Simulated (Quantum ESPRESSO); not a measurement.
# GaP under biaxial strain, [111] free

How do the gap, the valleys and the masses of GaP change in a film strained to its substrate, grown along [111]? The cell was relaxed beforehand at this level; its volume lies 3.2 % over that of the starting entry.

Calculated with Quantum ESPRESSO 7.5; DFT PBE, spin-orbit coupling, plane waves, PseudoDojo fully relativistic norm-conserving pseudopotentials, table fr-pbe-0.4-standard.

### Step 1. Set-up

Symmetry: F-43m, No. 216, cubic system. The conventional cell has a = 5.508 Å, b = 5.508 Å, c = 5.508 Å, α = 90.00°, β = 90.00°, γ = 90.00°. Ga has 4 P at 2.38 Å nearest. Nearest to P lie 4 Ga at 2.38 Å. Farther neighbours are not listed.

Coordinates:

```cif
data_structure
_symmetry_space_group_name_H-M 'P 1'
_symmetry_Int_Tables_number 1
_cell_length_a 3.8947
_cell_length_b 3.8947
_cell_length_c 3.8947
_cell_angle_alpha 60.000
_cell_angle_beta 60.000
_cell_angle_gamma 60.000
_cell_volume 41.77
loop_
_atom_site_label
_atom_site_type_symbol
_atom_site_fract_x
_atom_site_fract_y
_atom_site_fract_z
_atom_site_occupancy
Ga1 Ga 0.00000 0.00000 0.00000 1
P2 P 0.75000 0.75000 0.75000 1
```

### Step 2. Ground state

The ground state of the cell from which the strained cells are made.

scf.in reads:

```
&control
   calculation = 'scf'
   prefix = 'x'
   outdir = './tmp'
   pseudo_dir = './pseudo'
   tprnfor = .true.
   tstress = .true.
/
&system
   ibrav = 0
   nat = 2
   ntyp = 2
   ecutwfc = 80.0
   occupations = 'fixed'
   nbnd = 22
   noncolin = .true.
   lspinorb = .true.
/
&electrons
   conv_thr = 1.0d-12
   mixing_beta = 0.7
   electron_maxstep = 100
/
ATOMIC_SPECIES
 Ga     69.7230  Ga.upf
 P      30.9738  P.upf
CELL_PARAMETERS angstrom
     0.000000000    2.753942360    2.753942360
     2.753942360    0.000000000    2.753942360
     2.753942360    2.753942360    0.000000000
ATOMIC_POSITIONS crystal
 Ga     0.000000000   0.000000000   0.000000000
 P      0.750000000   0.750000000   0.750000000
K_POINTS automatic
 6 6 6 0 0 0
```

Started as:

```bash
$ OMP_NUM_THREADS=1 mpirun -n 4 pw.x -nk 4 -in scf.in > scf.out
```

Output:

```text
Program PWSCF v.7.5

     This program is part of the open-source Quantum ESPRESSO suite
     for quantum simulation of materials; please cite
         "P. Giannozzi et al., J. Phys.:Condens. Matter 21 395502 (2009);
         "P. Giannozzi et al., J. Phys.:Condens. Matter 29 465901 (2017);
         "P. Giannozzi et al., J. Chem. Phys. 152 154105 (2020);
     in publications or presentations arising from this work. More details at

     Message from routine setup:
[...]
Total force =     0.000000     Total SCF correction =     0.000000

     Computing stress (Cartesian axis) and pressure

          total   stress  (Ry/bohr**3)                   (kbar)     P=        0.41
[...]
0.00000000   0.00000278  -0.00000000            0.00        0.41       -0.00
  -0.00000000  -0.00000000   0.00000278           -0.00       -0.00        0.41

     Writing all to output data dir ./tmp/x.save/ :
     XML data file, charge density, pseudopotentials, collected wavefunctions

   JOB DONE.
[key lines of the parts left out:]
!    total energy              =    -166.83288093 Ry
convergence has been achieved in  12 iterations
```

Wall time 20 s (4 MPI ranks of Arm Neoverse V1, shared host); peak memory 0.14 GiB; 81 s of CPU time.

This step gave:

```
free energy                  : -2269.8770 eV
energy per atom              : -1134.9385 eV
volume per atom              : 20.89 Å³
pressure                     : 0.04100 GPa
gap on the ground-state mesh : 1.533 eV
```

At this level the gap is 1.53 eV on the k-mesh of the self-consistent run, which can miss the band edges.

### Step 3. Cell, strain +0 %

The unstrained member of the series.

relax.in reads:

```
&control
   calculation = 'relax'
   prefix = 'x'
   outdir = './tmp'
   pseudo_dir = './pseudo'
   tprnfor = .true.
   tstress = .true.
   forc_conv_thr = 1.5d-04
   etot_conv_thr = 1.0d-06
   nstep = 40
/
&system
   ibrav = 0
   nat = 2
   ntyp = 2
   ecutwfc = 80.0
   occupations = 'smearing'
   smearing = 'gaussian'
   degauss = 0.001
   noncolin = .true.
   lspinorb = .true.
/
&electrons
   conv_thr = 1.0d-10
   mixing_beta = 0.7
   electron_maxstep = 100
/
&ions
/
ATOMIC_SPECIES
 Ga     69.7230  Ga.upf
 P      30.9738  P.upf
CELL_PARAMETERS angstrom
     0.000514069    2.754456429    2.754456429
     2.754456429    0.000514069    2.754456429
     2.754456429    2.754456429    0.000514069
ATOMIC_POSITIONS crystal
 Ga     0.000000000   0.000000000   0.000000000
 P      0.750000000   0.750000000   0.750000000
K_POINTS automatic
 6 6 6 0 0 0
```

Started as:

```bash
$ OMP_NUM_THREADS=1 mpirun -n 4 pw.x -nk 4 -in relax.in > relax.out
```

Output:

```text
[banner, memory and clock lines left out]
Program PWSCF v.7.5

     Message from routine setup:
     using ibrav=0 with symmetry is DISCOURAGED, use correct ibrav instead

     G-vector sticks info

     bravais-lattice index     =            0
     lattice parameter (alat)  =       7.3612  a.u.
     unit-cell volume          =     281.9764 (a.u.)^3
     number of atoms/cell      =            2
     number of atomic types    =            2
[...]
Gradient error          =      4.8E-05 Ry/Bohr

     bfgs converged in   1 scf cycles and   0 bfgs steps
     (criteria: energy <  1.0E-06 Ry, force <  1.5E-04 Ry/Bohr)

     End of BFGS Geometry Optimization

     Final energy             =    -166.8328811793 Ry
Begin final coordinates

ATOMIC_POSITIONS (crystal)
Ga               0.0000000000        0.0000000000        0.0000000000
P                0.7500000000        0.7500000000        0.7500000000
End final coordinates

     XML data file, charge density, pseudopotentials, collected wavefunctions
[key lines of the parts left out:]
!    total energy              =    -166.83288118 Ry
the Fermi energy is     8.1806 ev
convergence has been achieved in   9 iterations
```

It took 35 s on 4 MPI ranks; peak memory 0.15 GiB; 2.3 min of CPU time.

No atom moved by 0.005 Å in the relaxation.

The pressure is 0.02 GPa.

### Step 4. Band edges, strain +0 %

Central differences along 13 directions give the curvature at each extremum. Two step lengths are used, which the caption names.

bands.in reads:

```
&control
  verbosity = 'high'
   calculation = 'bands'
   prefix = 'x'
   outdir = './tmp'
   pseudo_dir = './pseudo'
/
&system
  nbnd = 34
   ibrav = 0
   nat = 2
   ntyp = 2
   ecutwfc = 80.0
   occupations = 'smearing'
   smearing = 'gaussian'
   degauss = 0.001
   noncolin = .true.
   lspinorb = .true.
/
&electrons
  diago_full_acc = .true.
  diago_thr_init = 1.0d-9
   conv_thr = 1.0d-10
   mixing_beta = 0.7
   electron_maxstep = 100
/
ATOMIC_SPECIES
 Ga     69.7230  Ga.upf
 P      30.9738  P.upf
CELL_PARAMETERS angstrom
     0.000514069    2.754456429    2.754456429
     2.754456429    0.000514069    2.754456429
     2.754456429    2.754456429    0.000514069
ATOMIC_POSITIONS crystal
 Ga     0.000000000   0.000000000   0.000000000
 P      0.750000000   0.750000000   0.750000000
K_POINTS crystal
 212
   0.000000000  0.000000000  0.000000000 1
   0.000000655  0.003507083  0.003507083 1
   0.003507083  0.000000655  0.003507083 1
   0.003507083  0.003507083  0.000000655 1
   0.002480345  0.002480345  0.004959764 1
  -0.002479419  0.002479419  0.000000000 1
   0.002480345  0.004959764  0.002480345 1
  -0.002479419  0.000000000  0.002479419 1
      [... 204 more points cut here ...]
```

Started as:

```bash
$ OMP_NUM_THREADS=1 mpirun -n 4 pw.x -nk 4 -in bands.in > bands.out
```

Output:

```text
[banner, memory and clock lines left out]
Program PWSCF v.7.5

     Atomic positions and unit cell read from directory:
     ./tmp/x.save/

     Message from routine setup:
     using ibrav=0 with symmetry is DISCOURAGED, use correct ibrav instead

     G-vector sticks info

     bravais-lattice index     =            0
     lattice parameter (alat)  =       7.3612  a.u.
     unit-cell volume          =     281.9764 (a.u.)^3
     number of atoms/cell      =            2
     number of atomic types    =            2
     number of electrons       =        18.00
[...]
k = 0.0050 0.0000 0.0000 (  3479 PWs)   bands (ev):

[...]
19.5471  19.5471

          k = 0.0000 0.0050 0.0000 (  3479 PWs)   bands (ev):

[...]
19.5471  19.5471

          k = 0.0000 0.0000 0.0050 (  3479 PWs)   bands (ev):

[...]
19.5471  19.5471

     [... levels at further points cut ...]
          k = 0.0107-0.0107-0.0107 (  3463 PWs)   bands (ev):

[...]
7.2353   7.2358   8.8035   8.8036  10.9980  10.9980  11.1621  11.1621
    11.1647  11.1647  15.9018  15.9018  16.8799  16.8812  16.8812  16.8825
    19.5448  19.5449

     XML data file, pseudopotentials, collected wavefunctions
```

Wall time 3.3 min (4 MPI ranks); peak memory 0.09 GiB.

Principal masses from central differences at 0.008 and 0.03 1/Å; none where several bands meet, where no mass tensor could be fitted or where the gap at the point is too small for a parabola; 0.04 and 0.08 1/Å away from Γ, extrapolated to zero step, since the plane-wave count jumps with k. Band extrema:

| band | point | k1 | k2 | k3 | valleys in the zone | degeneracy | E - E_VBM (eV) | direct gap there (eV) | m1 (m_e) | m2 (m_e) | m3 (m_e) | DOS mass of one valley (m_e) | conductivity mass (m_e) | non-parabolicity (1/eV) |
| --- | --- | --- | --- | --- | --- | --- | --- | --- | --- | --- | --- | --- | --- | --- |
| conduction | Γ | 0 | 0 | 0 | 1 | 2 | 1.531 | 1.531 | 0.099 | 0.0993 | 0.0993 | 0.0992 | 0.0992 | 0.85 |
| conduction | (0,0,0.5) | 0 | 0 | 0.5 | 3 | 2 | 1.544 | 2.611 | 0.133 | 0.134 | 1.79 | 0.317 | 0.193 | - |
| conduction | (0.5,0.5,0.5) | 0.5 | 0.5 | 0.5 | 1 | 2 | 1.547 | 2.613 | 0.134 | 0.134 | 1.79 | 0.317 | 0.193 | - |
| valence | Γ | 0 | 0 | 0 | 1 | 4 | 0 | 1.531 | - | - | - | - | - | - |

The gap is 1.531 eV.

### Step 5. Cell, strain -0.5 %

The strain in the plane is imposed. The free axis is adjusted in a few runs until its stress vanishes, with the ions relaxed where symmetry leaves them free; the last run is shown.

The cell differs from the one that the last finished run ended in (α 60.0 → 59.7°, β 60.0 → 59.7°, γ 60.0 → 59.7°; other edges change by under 0.2 %).

relax.in: that of step 3 with these lines changed.

```diff
@@ -33,5 +33,5 @@
 CELL_PARAMETERS angstrom
-     0.000514069    2.754456429    2.754456429
-     2.754456429    0.000514069    2.754456429
-     2.754456429    2.754456429    0.000514069
+     0.013463718    2.753636366    2.753636366
+     2.753636366    0.013463718    2.753636366
+     2.753636366    2.753636366    0.013463718
 ATOMIC_POSITIONS crystal
```

Started as:

```bash
$ OMP_NUM_THREADS=1 mpirun -n 4 pw.x -nk 4 -in relax.in > relax.out
```

Output:

```text
[banner, memory and clock lines left out]
Program PWSCF v.7.5

     Message from routine setup:
     using ibrav=0 with symmetry is DISCOURAGED, use correct ibrav instead

     G-vector sticks info

     bravais-lattice index     =            0
     lattice parameter (alat)  =       7.3591  a.u.
     unit-cell volume          =     279.7367 (a.u.)^3
     number of atoms/cell      =            2
     number of atomic types    =            2
[...]
bfgs converged in   4 scf cycles and   3 bfgs steps
     (criteria: energy <  1.0E-06 Ry, force <  1.5E-04 Ry/Bohr)

     End of BFGS Geometry Optimization

     Final energy             =    -166.8327825923 Ry

     File ./tmp/x.bfgs deleted, as requested
Begin final coordinates

ATOMIC_POSITIONS (crystal)
Ga              -0.0003196422       -0.0003196422       -0.0003196422
P                0.7503196422        0.7503196422        0.7503196422
End final coordinates

     XML data file, charge density, pseudopotentials, collected wavefunctions
[key lines of the parts left out:]
!    total energy              =    -166.83278259 Ry
the Fermi energy is     8.3112 ev
convergence has been achieved in   5 iterations
```

Elapsed: 94 s, on 4 MPI ranks; peak memory 0.15 GiB; 6.3 min of CPU time.

Hardly anything moved in the relaxation; the energy changed by under 0.2 meV an atom.

With a free strain of +0.23 %, built into this cell, the stress on the free axis is gone.

### Step 6. Band edges, strain -0.5 %

bands.in reads:

```
&control
  verbosity = 'high'
   calculation = 'bands'
   prefix = 'x'
   outdir = './tmp'
   pseudo_dir = './pseudo'
/
&system
  nbnd = 34
   ibrav = 0
   nat = 2
   ntyp = 2
   ecutwfc = 80.0
   occupations = 'smearing'
   smearing = 'gaussian'
   degauss = 0.001
   noncolin = .true.
   lspinorb = .true.
/
&electrons
  diago_full_acc = .true.
  diago_thr_init = 1.0d-9
   conv_thr = 1.0d-10
   mixing_beta = 0.7
   electron_maxstep = 100
/
ATOMIC_SPECIES
 Ga     69.7230  Ga.upf
 P      30.9738  P.upf
CELL_PARAMETERS angstrom
     0.013463718    2.753636366    2.753636366
     2.753636366    0.013463718    2.753636366
     2.753636366    2.753636366    0.013463718
ATOMIC_POSITIONS crystal
 Ga    -0.000319642  -0.000319642  -0.000319642
 P      0.750319642   0.750319642   0.750319642
K_POINTS crystal
 265
   0.000000000  0.000000000  0.000000000 1
   0.000017143  0.003506039  0.003506039 1
   0.003506039  0.000017143  0.003506039 1
   0.003506039  0.003506039  0.000017143 1
   0.002491265  0.002491265  0.004958287 1
  -0.002467022  0.002467022  0.000000000 1
   0.002491265  0.004958287  0.002491265 1
  -0.002467022  0.000000000  0.002467022 1
      [... 257 more points cut here ...]
```

Started as:

```bash
$ OMP_NUM_THREADS=1 mpirun -n 4 pw.x -nk 4 -in bands.in > bands.out
```

Output:

```text
[banner, memory and clock lines left out]
Program PWSCF v.7.5

     Atomic positions and unit cell read from directory:
     ./tmp/x.save/

     Message from routine setup:
     using ibrav=0 with symmetry is DISCOURAGED, use correct ibrav instead

     G-vector sticks info

     bravais-lattice index     =            0
     lattice parameter (alat)  =       7.3591  a.u.
     unit-cell volume          =     279.7367 (a.u.)^3
     number of atoms/cell      =            2
     number of atomic types    =            2
     number of electrons       =        18.00
[...]
k = 0.0050 0.0000 0.0000 (  3415 PWs)   bands (ev):

[...]
19.6709  19.6710

          k = 0.0000 0.0050 0.0000 (  3415 PWs)   bands (ev):

[...]
19.6709  19.6710

          k = 0.0000 0.0000 0.0050 (  3415 PWs)   bands (ev):

[...]
19.6709  19.6710

     [... levels at further points cut ...]
          k = 0.6312-0.0302-0.0302 (  3366 PWs)   bands (ev):

[...]
4.8002   4.8017   9.0162   9.0215   9.4073   9.4081  16.9725  16.9861
    17.1354  17.1458  18.1699  18.1818  19.4513  19.4519  20.5078  20.5098
    20.6620  20.6640

     XML data file, pseudopotentials, collected wavefunctions
```

Run time: 4.3 min. Hardware: 4 MPI ranks; peak memory 0.14 GiB.

Principal masses from central differences at 0.008 and 0.03 1/Å; none where several bands meet, where no mass tensor could be fitted or where the gap at the point is too small for a parabola; 0.04 and 0.08 1/Å away from Γ, extrapolated to zero step, since the plane-wave count jumps with k; none for the valence maximum, since another band lies close below it and the curvature changes within a few kT or between the two step lengths. Band extrema:

| band | point | k1 | k2 | k3 | valleys in the zone | degeneracy | E - E_VBM (eV) | direct gap there (eV) | m1 (m_e) | m2 (m_e) | m3 (m_e) | DOS mass of one valley (m_e) | conductivity mass (m_e) | non-parabolicity (1/eV) |
| --- | --- | --- | --- | --- | --- | --- | --- | --- | --- | --- | --- | --- | --- | --- |
| conduction | Γ | 0 | 0 | 0 | 1 | 2 | 1.575 | 1.575 | 0.0978 | 0.105 | 0.105 | 0.103 | 0.103 | 0.84 |
| conduction | (0,0,0.5) | 0 | 0 | 0.5 | 3 | 2 | 1.527 | 2.631 | 0.133 | 0.135 | 1.79 | 0.317 | 0.193 | - |
| conduction | (0.5,0.5,0.5) | 0.5 | 0.5 | 0.5 | 1 | 2 | 1.623 | 2.683 | 0.135 | 0.135 | 1.82 | 0.321 | 0.195 | - |
| valence | Γ | 0 | 0 | 0 | 1 | 2 | 0 | 1.575 | - | - | - | - | - | - |
| conduction | (0,0.42,0.42) | -2.00e-4 | 0.4249 | 0.4249 | 6 | 2 | 1.581 | 4.106 | 0.21 | 0.258 | 1.04 | 0.384 | 0.313 | - |

The gap is 1.527 eV, -3 meV against the first member of the series.

### Step 7. Cell, strain +0.5 %

The cell differs from the one that the last finished run ended in (α 59.7 → 60.3°, β 59.7 → 60.3°, γ 59.7 → 60.3°; other edges change by under 0.2 %).

relax.in: that of step 5 with these lines changed.

```diff
@@ -33,5 +33,5 @@
 CELL_PARAMETERS angstrom
-     0.013463718    2.753636366    2.753636366
-     2.753636366    0.013463718    2.753636366
-     2.753636366    2.753636366    0.013463718
+    -0.012496778    2.755215293    2.755215293
+     2.755215293   -0.012496778    2.755215293
+     2.755215293    2.755215293   -0.012496778
 ATOMIC_POSITIONS crystal
```

Started as:

```bash
$ OMP_NUM_THREADS=1 mpirun -n 4 pw.x -nk 4 -in relax.in > relax.out
```

Output:

```text
[banner, memory and clock lines left out]
Program PWSCF v.7.5

     Message from routine setup:
     using ibrav=0 with symmetry is DISCOURAGED, use correct ibrav instead

     G-vector sticks info

     bravais-lattice index     =            0
     lattice parameter (alat)  =       7.3633  a.u.
     unit-cell volume          =     284.2091 (a.u.)^3
     number of atoms/cell      =            2
     number of atomic types    =            2
[...]
bfgs converged in   4 scf cycles and   3 bfgs steps
     (criteria: energy <  1.0E-06 Ry, force <  1.5E-04 Ry/Bohr)

     End of BFGS Geometry Optimization

     Final energy             =    -166.8328054331 Ry

     File ./tmp/x.bfgs deleted, as requested
Begin final coordinates

ATOMIC_POSITIONS (crystal)
Ga               0.0002872591        0.0002872591        0.0002872591
P                0.7497127409        0.7497127409        0.7497127409
End final coordinates

     XML data file, charge density, pseudopotentials, collected wavefunctions
[key lines of the parts left out:]
!    total energy              =    -166.83280543 Ry
the Fermi energy is     8.0466 ev
convergence has been achieved in   5 iterations
```

It took 92 s on 4 MPI ranks; peak memory 0.15 GiB.

No atom moved by 0.005 Å in the relaxation.

With a free strain of -0.18 %, built into this cell, the stress on the free axis is gone.

### Step 8. Band edges, strain +0.5 %

bands.in reads:

```
&control
  verbosity = 'high'
   calculation = 'bands'
   prefix = 'x'
   outdir = './tmp'
   pseudo_dir = './pseudo'
/
&system
  nbnd = 34
   ibrav = 0
   nat = 2
   ntyp = 2
   ecutwfc = 80.0
   occupations = 'smearing'
   smearing = 'gaussian'
   degauss = 0.001
   noncolin = .true.
   lspinorb = .true.
/
&electrons
  diago_full_acc = .true.
  diago_thr_init = 1.0d-9
   conv_thr = 1.0d-10
   mixing_beta = 0.7
   electron_maxstep = 100
/
ATOMIC_SPECIES
 Ga     69.7230  Ga.upf
 P      30.9738  P.upf
CELL_PARAMETERS angstrom
    -0.012496778    2.755215293    2.755215293
     2.755215293   -0.012496778    2.755215293
     2.755215293    2.755215293   -0.012496778
ATOMIC_POSITIONS crystal
 Ga     0.000287259   0.000287259   0.000287259
 P      0.749712741   0.749712741   0.749712741
K_POINTS crystal
 212
   0.000000000  0.000000000  0.000000000 1
  -0.000015911  0.003508049  0.003508049 1
   0.003508049 -0.000015911  0.003508049 1
   0.003508049  0.003508049 -0.000015911 1
   0.002469314  0.002469314  0.004961131 1
  -0.002491816  0.002491816  0.000000000 1
   0.002469314  0.004961131  0.002469314 1
  -0.002491816  0.000000000  0.002491816 1
      [... 204 more points cut here ...]
```

Started as:

```bash
$ OMP_NUM_THREADS=1 mpirun -n 4 pw.x -nk 4 -in bands.in > bands.out
```

Output:

```text
[banner, memory and clock lines left out]
Program PWSCF v.7.5

     Atomic positions and unit cell read from directory:
     ./tmp/x.save/

     Message from routine setup:
     using ibrav=0 with symmetry is DISCOURAGED, use correct ibrav instead

     G-vector sticks info

     bravais-lattice index     =            0
     lattice parameter (alat)  =       7.3633  a.u.
     unit-cell volume          =     284.2091 (a.u.)^3
     number of atoms/cell      =            2
     number of atomic types    =            2
     number of electrons       =        18.00
[...]
k = 0.0050 0.0000 0.0000 (  3474 PWs)   bands (ev):

[...]
19.4212  19.4213

          k = 0.0000 0.0050 0.0000 (  3474 PWs)   bands (ev):

[...]
19.4212  19.4213

          k = 0.0000 0.0000 0.0050 (  3474 PWs)   bands (ev):

[...]
19.4212  19.4213

     [... levels at further points cut ...]
          k = 0.0107-0.0107-0.0107 (  3473 PWs)   bands (ev):

[...]
7.1513   7.1518   8.6392   8.6397  10.8929  10.8937  11.0385  11.0385
    11.0985  11.0995  15.7690  15.7690  16.7697  16.7710  16.7711  16.7723
    19.4166  19.4168

     XML data file, pseudopotentials, collected wavefunctions
```

Wall time 3.5 min (4 MPI ranks); peak memory 0.14 GiB.

Principal masses from central differences at 0.008 and 0.03 1/Å; none where several bands meet, where no mass tensor could be fitted or where the gap at the point is too small for a parabola; 0.04 and 0.08 1/Å away from Γ, extrapolated to zero step, since the plane-wave count jumps with k; none for the valence maximum, since another band lies close below it and the curvature changes within a few kT or between the two step lengths. Band extrema:

| band | point | k1 | k2 | k3 | valleys in the zone | degeneracy | E - E_VBM (eV) | direct gap there (eV) | m1 (m_e) | m2 (m_e) | m3 (m_e) | DOS mass of one valley (m_e) | conductivity mass (m_e) | non-parabolicity (1/eV) |
| --- | --- | --- | --- | --- | --- | --- | --- | --- | --- | --- | --- | --- | --- | --- |
| conduction | Γ | 0 | 0 | 0 | 1 | 2 | 1.445 | 1.445 | 0.094 | 0.094 | 0.0995 | 0.0958 | 0.0958 | 0.87 |
| conduction | (0,0,0.5) | 0 | 0 | 0.5 | 3 | 2 | 1.523 | 2.586 | 0.132 | 0.134 | 1.8 | 0.317 | 0.193 | - |
| conduction | (0.5,0.5,0.5) | 0.5 | 0.5 | 0.5 | 1 | 2 | 1.437 | 2.544 | 0.132 | 0.132 | 1.77 | 0.314 | 0.191 | - |
| valence | Γ | 0 | 0 | 0 | 1 | 2 | 0 | 1.445 | - | - | - | - | - | - |

The gap is 1.437 eV, -93 meV against the first member of the series.

[end of part 1 of 3]

[Launcher and loader lines and one remark on files are left out of these logs.]

[Logs are printed without paths, hosts, clocks, repeated set-up lines and the standing remarks that a program may print on its own settings, such as how far it seeks lower states.]

[Hosts, paths, dates, database ids (printed as entryN), source tags and the programs' standing remarks are cut or masked in the printed files.]
